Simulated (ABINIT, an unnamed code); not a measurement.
# KCl (Pm-3m): one GW calculation in two programs, part 2 of 2

Wanted: a cross-check of GW on KCl (Pm-3m) between programs and kinds of potentials.

ABINIT 10.8.3 and the unnamed code; LDA and many-body steps on it, plane waves. Known limits of the many-body steps: not at the basis limit; coarse k mesh.

So far. Step 3 (Screening, 4×4×4 mesh, 76 bands, screening to 141.5 eV): Local fields lower ε∞ by 15 %. On a Γ-centred mesh this coarse the value itself is usually too large, while a short band sum pulls it down. Step 4 (ABINIT, norm-conserving, Godby-Needs plasmon pole): The gap on the mesh goes from 4.36 eV to 7.41 eV, a correction of +3.04 eV.

## 6. ABINIT, norm-conserving, contour deformation

This step: G0W0 on LDA, plane waves, norm-conserving pseudopotentials.

run.abi

```
acell 3*1.0 Angstrom
rprim 
  3.839196000000 0.000000000000 0.000000000000
  0.000000000000 3.839196000000 0.000000000000
  0.000000000000 0.000000000000 3.839196000000
ntypat 2
znucl 19 17
natom 2
typat 1 2
xred 
  0.000000000000 0.000000000000 0.000000000000
  0.500000000000 0.500000000000 0.500000000000
pp_dirpath "pseudos"
pseudos "K.upf, Cl.upf"
ecut 32
ngkpt 4 4 4
nshiftk 1
shiftk 0 0 0
kptopt 1
chksymbreak 0
istwfk *1
occopt 1
irdwfk 1
optdriver 4
nband 76
gwcalctyp 2
ecutsigx 32
symsigma 1
nkptgw 2
kptgw 
  0.5000000000 0.5000000000 0.0000000000
  0.0000000000 0.0000000000 0.0000000000
bdgw 
  6 10
  6 11
ecuteps 5.2
irdscr 1
indata_prefix "in"
outdata_prefix "out"
tmpdata_prefix "tmp"
```

Command:

```console
> OMP_NUM_THREADS=1 mpirun -n 4 abinit run.abi > log
```

Numbers of over 12 decimals in the logs are rounded to 6 here.

Output:

```text
.Version 10.8.3 of ABINIT. v10.8.2 released Aug 2026.

 Symmetries : space group Pm -3 m (#221); Bravais cP (primitive cubic)
[... echo of the input left out ...]
== DATASET  1 ==================================================================
-   mpi_nproc: 4, omp_nthreads: 1 (-1 if OMP is not activated)

--- !DatasetInfo
iteration_state: {dtset: 1, }
dimensions: {natom: 2, nkpt: 10, mband: 76, nsppol: 1, nspinor: 1, nspden: 1, mpw: 3362, }
cutoff_energies: {ecut:  32.0, pawecutdg:  -1.0, }
electrons: {nelect:   1.60000000E+01, charge:   0.00000000E+00, occopt:   1.00000000E+00, tsmear:   1.00000000E-02, }

 SIGMA: Calculation of the GW corrections

 Based on a program developped by R.W. Godby, V. Olevano, G. Onida, and L. Reining.
 Incorporated in ABINIT by V. Olevano, G.-M. Rignanese, and M. Torrent.
.Using double precision arithmetic ; gwpc =  8

[... cell and pseudopotentials left out ...]
--------------------------------------------------------------------------------

 ==== K-mesh for the wavefunctions ====
 Number of points in the irreducible wedge :    10
[... list of points left out ...]
 Together with 48 symmetry operations and time-reversal symmetry
 yields    64 points in the full Brillouin Zone.

 ==== Q-mesh for screening function ====
 Number of points in the irreducible wedge :    10
[... list of points left out ...]
 Together with 48 symmetry operations and time-reversal symmetry
 yields    64 points in the full Brillouin Zone.

 vcoul_init : cutoff-mode = AUXILIARY_FUNCTION
 q-points for optical limit:   1
     1)      0.000010    0.000020    0.000030
 setmesh: FFT mesh size selected  =    40x   40x   40
          total number of points  =        64000

 Number of electrons calculated from density =   16.0000; Expected =   16.0000
[...]
number of omega for Sigma on real axis              0
 max omega for Sigma on real axis  [eV]           0.00
 zcut for avoiding poles [eV]                     0.10

 EPSILON^-1 parameters (SCR file):
 dimension of the eps^-1 matrix on file            203
 dimension of the eps^-1 matrix used               203
 number of plane-waves for wavefunctions          3287
 number of bands                                    76
 number of q-points in IBZ                          10
 number of frequencies                              24
 number of real frequencies                         16
 number of imag frequencies                          8

 matrix elements of self-energy operator (all in [eV])

 Perturbative Calculation

--- !SelfEnergy_ee
iteration_state: {dtset: 1, }
kpoint     : [   0.500,    0.500,    0.000, ]
spin       : 1
KS_gap     :    5.807
QP_gap     :    9.121
Delta_QP_KS:    3.314
data: !SigmaeeData |
     Band     E0 <VxcDFT>   SigX SigC(E0)      Z dSigC/dE  Sig(E)    E-E0       E
        6  -0.527 -13.141 -17.932   2.438   0.785  -0.273 -14.989  -1.847  -2.375
        6   0.000   0.000   0.000   0.005   0.000   0.000   0.004   0.004   0.004
        7  -0.527 -13.141 -17.932   2.438   0.785  -0.273 -14.989  -1.847  -2.375
[...]
--- !SelfEnergy_ee
iteration_state: {dtset: 1, }
kpoint     : [   0.000,    0.000,    0.000, ]
spin       : 1
KS_gap     :    4.575
QP_gap     :    7.589
Delta_QP_KS:    3.014
data: !SigmaeeData |
     Band     E0 <VxcDFT>   SigX SigC(E0)      Z dSigC/dE  Sig(E)    E-E0       E
[...]
11   6.950  -8.940  -3.847  -2.992   0.853  -0.173  -7.149   1.791   8.741
       11   0.000   0.000   0.000  -0.000   0.000   0.000  -0.000  -0.000  -0.000

== END DATASET(S) ==============================================================
================================================================================

 -outvars: echo values of variables after computation  --------
           etotal      0.0000000000E+00
            nband          76
             nkpt          10
          spgroup         221
 [... the other variables as echoed above ...]

 Calculation completed.
```

Numbers from this step:

- G0W0 gap on the points computed: 7.36 eV
- starting gap on the mesh: 4.364 eV
- k of the valence top: 0.5, 0.5, 0
- k of the conduction bottom: 0, 0, 0
- Z at the valence top: 0.787
- Z at the conduction bottom: 0.853
- least direct G0W0 gap on the computed points: 7.59 eV

Against G0W0 in ABINIT (4×4×4 mesh, 76 bands, screening to 141.5 eV, Godby-Needs plasmon pole), the gap moves by −0.046 eV.

## 7. The unnamed code, norm-conserving, Godby-Needs plasmon pole

This step: unnamed code; G0W0 on LDA, plane waves, norm-conserving pseudopotentials.

Now the one-shot GW correction: screening in the RPA, then the self-energy of the levels asked for.

input.yaml

```yaml
crystal:
  lattice:
    - [3.839196, 0.0, 0.0]
    - [0.0, 3.839196, 0.0]
    - [0.0, 0.0, 3.839196]
  atoms:
    - { symbol: K, position: [0.0, 0.0, 0.0] }
    - { symbol: Cl, position: [0.5, 0.5, 0.5] }
kpoints:
  mp_grid: { grid: [4, 4, 4] }
hamiltonian:
  xc: lda
  pseudopotentials: { kind: nc, accuracy: standard }
scf:
  occupations: { method: fixed }
gw:
  n_empty_bands: 68
  ecut_chi: 141.5
  qp_bands: [v2, c2]
  qp_kpoints: [[0.5, 0.5, 0.0], [0.0, 0.0, 0.0]]
  screening: { model: godby_needs }
  pair_densities: pseudo
  plasmon_pole_fit_frequency: 19.745
basis:
  ecutwfc: 870.76
```

Command:

```console
> dft run input.yaml --threads 4 --pin off --max-ram 7372MiB --backend cpu --events-out ev --progress --plain --runs-dir out
```

Output:

```text
Warning: basis.ecutwfc = 870.76 eV is below the records' recommended 979.609905 eV, and the density's cutoff is lower with it unless basis.ecutrho_ratio is high enough to keep the records' density cutoff: compare with a run at a higher cutoff
Engine: dft, aarch64-unknown-linux-gnu
Pseudopotentials: kind: nc
Pseudopotential: K, nc, valence charge 9, recommended cutoff 979.609905 eV (normal), K.nc.paw (PseudoDojo's, or run here from an input of PseudoDojo's; its table is named by hamiltonian.pseudopotentials.accuracy)
Pseudopotential: Cl, nc, valence charge 7, recommended cutoff 761.918815 eV (normal), Cl.nc.paw (PseudoDojo's, or run here from an input of PseudoDojo's; its table is named by hamiltonian.pseudopotentials.accuracy)
Functional definition: SPW92
  exchange = slater_x
  correlation = pw_c
Crystal: 2 atoms, lattice volume = 56.588 Å³
Basis set: ecut = 870.76 eV, 3287 PW (Γ)
Bands: 12, of which v1, the nominal top of the filled ones, is band 8 counted from 1 (7 counted from 0)
Symmetry: 48 space group operations
Space group: Pm-3m (ITA 221), of the structure as read, at distance tolerance 3.8e-5 Å
k-points: 10 of 64
Non-local potential: K, projectors of the file, l = 0: 2, l = 1: 2, l = 2: 2
Non-local potential: Cl, projectors of the file, l = 0: 2, l = 1: 2, l = 2: 2
Initial density: superposition of atomic densities (chi_scale 0.1, normalization cell, long waves kept (reshape's long-wave potential 0.00 eV rms))
Initial wavefunctions: pseudopotential atomic-orbital guess
Functional: x = slater, c = lda
SCF iter   1: F=—  HF=-1265.215443 eV  |F-HF|=—  |Δ(HF+E_count)|=         —  Δρ=5.11e-2  dr2=2.36e0  ethr=3.10e-3  ⟨swp⟩=6.5  Hψ=780  notcnv=0  defer=13
preconditioner: auto → none  [insulator: Δε(μ)=2.889 eV  Ē_g=14.588 eV  n_scr=6 (ndim 8)  ℏωp=18.5 eV  f_vac=0.000  ε∞_Penn≈2.6]
SCF iter   2: F=—  HF=-1264.303533 eV  |F-HF|=—  |Δ(HF+E_count)|=   9.12e-1  Δρ=1.44e-2  dr2=1.56e-1  ethr=3.10e-3  ⟨swp⟩=3.7  Hψ=378  notcnv=0  defer=11
SCF iter   3: F=—  HF=-1264.257403 eV  |F-HF|=—  |Δ(HF+E_count)|=   4.61e-2  Δρ=4.72e-3  dr2=1.10e-2  ethr=9.73e-4  ⟨swp⟩=2.4  Hψ=181  notcnv=0  defer=17
SCF iter   4: F=—  HF=-1264.256373 eV  |F-HF|=—  |Δ(HF+E_count)|=   1.03e-3  Δρ=1.31e-3  dr2=5.94e-4  ethr=6.88e-5  ⟨swp⟩=3.9  Hψ=227  notcnv=0  defer=17
SCF iter   5: F=—  HF=-1264.256470 eV  |F-HF|=—  |Δ(HF+E_count)|=   9.75e-5  Δρ=9.23e-5  dr2=7.27e-6  ethr=3.71e-6  ⟨swp⟩=2.8  Hψ=176  notcnv=0  defer=17
SCF iter   6: F=—  HF=-1264.256469 eV  |F-HF|=—  |Δ(HF+E_count)|=   1.50e-6  Δρ=1.75e-5  dr2=1.25e-7  ethr=4.55e-8  ⟨swp⟩=2.4  Hψ=200  notcnv=0  defer=14
SCF iter   7: F=-1264.256469 eV  HF=-1264.256469 eV  |F-HF|=1.64e-10  |Δ(HF+E_count)|=   3.42e-8  Δρ=1.07e-6  dr2=2.38e-10  ethr=6.25e-10  ⟨swp⟩=8.5  Hψ=790  notcnv=0
SCF 1 converged in 7 iterations: F = -1264.256469 eV  dr2 = 2.38e-10
NSCF: frozen V_eff on 10 k-points
G₀W₀ screening: q 1/10
[... further progress lines ...]
SCF converged after 7 iterations
Free energy (F): -1264.256469 eV
Harris-Foulkes:  -1264.256469 eV  (|F-HF|=1.64e-10)
Internal energy: -1264.256469 eV  (E = F + TS)
E sigma→0 (E₀):  -1264.256469 eV
Fermi energy:    1.930012 eV
--- Per-component energies (eV) ---
  E_band       = -122.467875
  E_kinetic    = 430.209471
  E_local      = -937.610560  (includes V_loc(G=0)·N_el)
  E_nonlocal   = 178.181569
  E_hartree    = 237.256213
  E_xc         = -291.081715
  E_vxc        = -267.760751  (∫ρ·V_xc dr)
  E_ewald      = -881.211446
  E_smearing   = -0.000000  (= −TS)
  E_closure    = 0.000000  (closes the sum)
  Σ components = -1264.256469   (vs F -1264.256469, Δ=0.00e0)
--- Band table (eV; the first three rows and the last of 10) ---
  k-point 0: bands = [... 4 lower, -9.3759, 1.7186, 1.7186, 1.7186, 6.2913, 8.1690, 8.1690, 12.3413]
  k-point 1: bands = [... 4 lower, -9.3097, 0.7839, 1.7136, 1.7136, 7.5354, 8.6651, 9.2382, 12.1674]
  k-point 2: bands = [... 4 lower, -9.2329, 0.0801, 1.7073, 1.7073, 9.2269, 9.5321, 9.8315, 11.7073]
  k-point 9: bands = [... 4 lower, -9.5571, 0.5630, 0.5630, 0.5630, 10.3326, 10.3326, 10.3326, 11.5679]
--- G₀W₀: ω_p = 19.7450 eV, 64 q-points, 68 empty bands' worth ---
  eigenvalues of the whole cell's RPA ε∞ on this k-mesh (on a slab, of 1 + 4πα/V) = 2.5258, 2.5258, 2.5258; static W/v taken at q = 0 is 0.395909
  GN-PPA: 969894/2979811 pairs with Re ω̃² < 0 across q-mesh
  bands read: the sum over 76 bands ends inside a degenerate multiplet in 2 slots, whose members it reads at an even weight; the widest, k=9: bands 76 to 78 (counted from 1) at 1/3 each
    ik  band        ε_KS         Σx   Σc(E_QP)       V_xc       Z   E_QP_lin       E_QP  E_QP is
     0     7      1.7186   -18.6280     2.7985   -14.0262  0.7990    -0.1103    -0.0847  root
     0     8      1.7186   -18.6280     2.7985   -14.0262  0.7990    -0.1103    -0.0847  root
     0     9      6.2913    -3.9571    -3.3113    -8.5044  0.8595     7.5353     7.5272  root
     0    10      8.1690    -3.8481    -3.3292    -8.9404  0.8618     9.9498     9.9320  root
     5     7      0.6944   -17.9944     2.9594   -13.1401  0.7974    -1.2333    -1.2004  root
     5     8      1.9300   -18.7758     2.7796   -14.2116  0.7988     0.1205     0.1455  root
     5     9      7.7338    -3.6309    -3.3165    -8.5007  0.8625     9.3004     9.2870  root
     5    10      8.8975    -4.3949    -3.4450    -9.6757  0.8577    10.7526    10.7332  root
```

It took 3.9 s on 4 threads; peak memory 0.4 GiB; 14 s of CPU time.

This step gave:

- G0W0 gap on the points computed: 7.382 eV
- starting gap on the mesh: 4.361 eV
- Z at the valence top: 0.7988
- Z at the conduction bottom: 0.8595
- k of the valence top: 0, -0.5, -0.5
- k of the conduction bottom: 0, 0, 0
- gap by the linearised equation: 7.415 eV

Against G0W0 in ABINIT (4×4×4 mesh, 76 bands, screening to 141.5 eV, Godby-Needs plasmon pole), the gap moves by −0.024 eV.

## 8. The unnamed code, PAW, contour deformation

This step: G0W0 on LDA, plane waves, PAW.

input.yaml, the sections that differ from step 7:

```yaml
hamiltonian:
  xc: lda
gw:
  n_empty_bands: 68
  ecut_chi: 141.5
  qp_bands: [v2, c2]
  qp_kpoints: [[0.5, 0.5, 0.0], [0.0, 0.0, 0.0]]
  screening: { model: contour_deformation }
# crystal, kpoints, scf: as in step 7
# basis: removed
```

Output:

```text
[...]
Crystal: 2 atoms, lattice volume = 56.588 Å³
Basis set: ecut = 420 eV, 1141 PW (Γ)
Bands: 12, of which v1, the nominal top of the filled ones, is band 8 counted from 1 (7 counted from 0)
Symmetry: 48 space group operations
[...]
k-points: 10 of 64
[...]
SCF iter   1: F=—  HF=-2544.139734 eV  |F-HF|=—  |Δ(HF+E_count)|=         —  Δρ=6.68e-3  dr2=2.64e-2  ethr=1.77e-3  ⟨swp⟩=4.5  Hψ=647  notcnv=0  defer=15
[...]
SCF iter   6: F=-2544.129980 eV  HF=-2544.129980 eV  |F-HF|=1.18e-9  |Δ(HF+E_count)|=   7.67e-9  Δρ=1.40e-6  dr2=1.57e-9  ethr=1.50e-10  ⟨swp⟩=2.6  Hψ=528  notcnv=0
SCF 1 converged in 6 iterations: F = -2544.129980 eV  dr2 = 1.57e-9
[...]
NSCF: frozen V_eff on 10 k-points
G₀W₀ screening: q 1/10
[... further progress lines ...]
SCF converged after 6 iterations
Free energy (F): -2544.129980 eV
[...]
Internal energy: -2544.129980 eV  (E = F + TS)
E sigma→0 (E₀):  -2544.129980 eV
Fermi energy:    1.873205 eV
[...]
--- Band table (eV; the first three rows and the last of 10) ---
  k-point 0: bands = [... 4 lower, -9.4353, 1.6616, 1.6616, 1.6616, 6.2328, 8.1110, 8.1110, 12.2825]
  k-point 1: bands = [... 4 lower, -9.3695, 0.7265, 1.6567, 1.6567, 7.4771, 8.6070, 9.1806, 12.1087]
  k-point 2: bands = [... 4 lower, -9.2931, 0.0225, 1.6505, 1.6505, 9.1676, 9.4742, 9.7752, 11.6478]
  k-point 9: bands = [... 4 lower, -9.6163, 0.5056, 0.5056, 0.5056, 10.2734, 10.2734, 10.2734, 11.5109]
--- G₀W₀: contour deformation, 5 samples at zero and on the imaginary axis and 1 off it, 64 q-points, 68 empty bands' worth ---
[...]
0     7      1.6616   -20.7194     2.7946   -16.5061  0.7879     0.2170     0.2430  root
     0     8      1.6616   -20.7194     2.7946   -16.5061  0.7879     0.2170     0.2430  root
     0     9      6.2328    -5.1462    -3.3017    -9.7529  0.8535     7.5519     7.5378  root
     0    10      8.1110    -3.9978    -3.3745    -9.1850  0.8530     9.9561     9.9236  root
     5     7      0.6368   -19.7857     2.9785   -15.2618  0.7824    -0.9451    -0.9086  root
     5     8      1.8732   -20.9266     2.7713   -16.7627  0.7883     0.4564     0.4808  root
     5     9      7.6757    -4.0241    -3.3420    -8.9602  0.8546     9.2933     9.2696  root
     5    10      8.8393    -4.9239    -3.4925   -10.3202  0.8489    10.7797    10.7431  root
```

The job ended after 2.6 s (4 threads; peak memory 0.3 GiB).

This step gave:

```yaml
g0w0_gap_on_the_points_computed: 7.057 eV
starting_gap_on_the_mesh: 4.360 eV
z_at_the_valence_top: 0.7883
z_at_the_conduction_bottom: 0.8535
k_of_the_valence_top: 0, -0.5, -0.5
k_of_the_conduction_bottom: 0, 0, 0
gap_by_the_linearised_equation: 7.096 eV
```

Against G0W0 in ABINIT (4×4×4 mesh, 76 bands, screening to 141.5 eV, contour deformation), the gap moves by −0.303 eV.

## 9. The unnamed code, norm-conserving, contour deformation

This step: G0W0 on LDA, plane waves, norm-conserving pseudopotentials.

input.yaml: that of step 8 with these lines changed.

```diff
@@ -12,2 +12,3 @@
   xc: lda
+  pseudopotentials: { kind: nc, accuracy: standard }
 scf:
@@ -20 +21,4 @@
   screening: { model: contour_deformation }
+  pair_densities: pseudo
+basis:
+  ecutwfc: 870.76
```

Output:

```text
[...]
Crystal: 2 atoms, lattice volume = 56.588 Å³
Basis set: ecut = 870.76 eV, 3287 PW (Γ)
Bands: 12, of which v1, the nominal top of the filled ones, is band 8 counted from 1 (7 counted from 0)
Symmetry: 48 space group operations
[...]
k-points: 10 of 64
[...]
0     9      6.2913    -3.9571    -3.3218    -8.5044  0.8529     7.5290     7.5167  root
     0    10      8.1690    -3.8481    -3.3473    -8.9404  0.8527     9.9437     9.9139  root
     5     7      0.6944   -17.9944     3.0163   -13.1401  0.7808    -1.1972    -1.1435  root
     5     8      1.9300   -18.7758     2.8085   -14.2116  0.7864     0.1342     0.1743  root
     5     9      7.7338    -3.6309    -3.3309    -8.5007  0.8544     9.2944     9.2726  root
     5    10      8.8975    -4.3949    -3.4738    -9.6757  0.8484    10.7369    10.7044  root
[key lines of the parts left out:]
SCF converged after 7 iterations
Free energy (F): -1264.256469 eV
Fermi energy:    1.930012 eV
```

The job ended after 3.9 s (4 threads; peak memory 0.38 GiB; 14 s of CPU time).

Numbers from this step:

* G0W0 gap on the points computed: 7.342 eV
* starting gap on the mesh: 4.361 eV
* k of the valence top: 0, -0.5, -0.5
* k of the conduction bottom: 0, 0, 0
* gap by the linearised equation: 7.395 eV

Against G0W0 in ABINIT (4×4×4 mesh, 76 bands, screening to 141.5 eV, contour deformation), the gap moves by −0.018 eV.

## 10. The runs together

Times are wall times on the hardware named with each run, good to a factor of about two.

| run | mesh | bands | screening cutoff (eV) | DFT gap (eV) | gap on the mesh (eV) | direct (eV) | ε∞ used | time |
| --- | --- | --- | --- | --- | --- | --- | --- | --- |
| ABINIT, norm-conserving, Godby-Needs plasmon pole | 4×4×4 | 76 | 141.5 | 4.364 | 7.406 | 7.637 | 2.53 | - |
| ABINIT, norm-conserving, contour deformation | 4×4×4 | 76 | 141.5 | 4.364 | 7.360 | 7.590 | 2.54 | - |
| unnamed code, norm-conserving, Godby-Needs plasmon pole | 4×4×4 | 76 | 141.5 | 4.361 | 7.382 | - | 2.53 | 3.9 s |
| unnamed code, PAW, contour deformation | 4×4×4 | 76 | 141.5 | 4.360 | 7.057 | - | 2.53 | 2.6 s |
| unnamed code, norm-conserving, contour deformation | 4×4×4 | 76 | 141.5 | 4.361 | 7.342 | - | 2.53 | 3.9 s |

## 11. Results

```json
{
 "ABINIT, norm-conserving, Godby-Needs plasmon pole": "7.406 eV",
 "ABINIT, norm-conserving, contour deformation": "7.360 eV",
 "unnamed code, norm-conserving, Godby-Needs plasmon pole": "7.382 eV",
 "unnamed code, PAW, contour deformation": "7.057 eV",
 "unnamed code, norm-conserving, contour deformation": "7.342 eV",
 "known limits": "not at the basis limit; coarse k mesh"
}
```

unnamed code, norm-conserving, Godby-Needs plasmon pole lies −0.024 eV from ABINIT, norm-conserving, Godby-Needs plasmon pole; the starts differ by −0.003 eV and the shifts by −0.021 eV. The unnamed code solves the quasiparticle equation for its root while ABINIT linearises it; linearised, the unnamed code gives 7.415 eV, +0.009 eV from ABINIT. The unnamed code, PAW, contour deformation lies −0.303 eV from ABINIT, norm-conserving, contour deformation; the starts differ by −0.004 eV and the shifts by −0.298 eV. The unnamed code solves the quasiparticle equation for its root while ABINIT linearises it; linearised, the unnamed code gives 7.095 eV, −0.265 eV from ABINIT. The unnamed code, norm-conserving, contour deformation lies −0.018 eV from ABINIT, norm-conserving, contour deformation; the starts differ by −0.003 eV and the shifts by −0.015 eV. The unnamed code solves the quasiparticle equation for its root while ABINIT linearises it; linearised, the unnamed code gives 7.395 eV, +0.035 eV from ABINIT. Rows with PAW differ in potentials and in the treatment of core-valence exchange; only pairs with norm-conserving files and the same frequency model test the programs themselves. The unnamed code builds its density on the GW mesh itself and its time holds the whole chain; ABINIT read a density from a denser mesh. Bands and cutoff are finite, so the gap is not at the basis limit. The miss can reach some tenths of an eV and take either sign; the mesh is an error of its own. In the G0W0 runs levels were corrected at 2 k points alone, so a gap called «on the mesh» is the least over those, and an edge elsewhere would be missed. The 4×4×4 mesh is coarse for this cell (its supercell is 15 Å along the shortest edge). The RPA ε∞ on it, from the LDA start, is 2.53; such meshes misread the long-range screening, most where the gap is narrow.

[Paths, hosts, dates, memory and timing lines, banners, echoed tables and standing remarks are left out of the program output.]

[Logs are printed without paths, hosts, clocks, repeated set-up lines and the standing remarks that a program may print on its own settings, such as how far it seeks lower states.]

[Runs of the session that timed out or met a known fault of the program may be left out.]

[Hosts, paths, dates, database ids (printed as entryN), source tags and the programs' standing remarks are cut or masked in the printed files.]

[G0W0 gaps are taken among the corrected bands and points alone; a level outside them can change the order at an edge.]

[Where the unnamed code stands beside ABINIT at settings called matched, ABINIT's density can come from a denser mesh and the files from another edition; pairs whose starting gaps differed by over 0.03 eV were left out, so agreement reads better than it is.]
